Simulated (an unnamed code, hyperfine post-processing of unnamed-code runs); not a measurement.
# Na3CrF6: working out a paramagnetic 23Na shift

A spin-polarised calculation (DFT, PBEsol+U, plane-wave PAW, default files (PAW set soft_2), collinear spin, scalar-relativistic; the unnamed code) with all Cr moments parallel (S = 1.5 each) puts a spin density ρ↑ − ρ↓ of 0.02015 e/Å³, counted along the moments, at one Na nucleus (4 Cr through links of 81 to 89° (2), 93 to 98° (3), 103 to 109° (2) and 126° (1)). Take g = 2, spin-only moments and Θ = 0 K (a pure Curie law); γ/2π of 23Na is 11.2688 MHz/T.

**Task.** Find the contact field, the hyperfine constant and the contact shift at 330 K and 250 K, supposing that the crystal is a paramagnet with these local moments at both.

1. A spin density ρ_s carries a moment density μB ρ_s, and the contact field is B_c = (2μ₀/3) μB ρ_s. For 1 e/Å³ that is 7.769 T, so B_c = 0.1565 T.

2. With H = A S·I summed over the ions, A = γB_c/(2πS) = 11.2688 × 0.1565 / 1.5 = 1.18 MHz.

3. In a field B0 the paramagnet reaches only a fraction of saturation, M/M_sat = g μB (S + 1) B0 / [3 k_B (T − Θ)]. At 330 K this is 3.3925e-03 per tesla, or 3.97 % at 11.7 T.

4. The shift is that fraction of B_c over B0, so B0 drops out: δ = 0.1565 × 3.3925e-03 × 10⁶ = 531 ppm at 330 K.

5. At 250 K it scales by (330 − Θ)/(250 − Θ) = 1.320, to 701 ppm.

6. The sign says that the spin at the nucleus is parallel to the Cr moments, as where half-filled orbitals delocalise onto the site. Over this level and the 2 others of the session's ladder with the same moment and an open gap (any hybrids aside), the field runs from 0.120 to 0.190 T. Orbital and pseudocontact parts are not included.

Measured cost: 26 s on 4 threads of Arm Neoverse V2, shared host (unnamed code, SCF and fields at the nuclei, PBEsol+U, spin-polarised, Na3CrF6, 20 atoms, k-mesh 5×4×3, cutoff 420 eV).

[Hosts, paths, dates, database ids (printed as entryN), source tags and the programs' standing remarks are cut or masked in the printed files.]
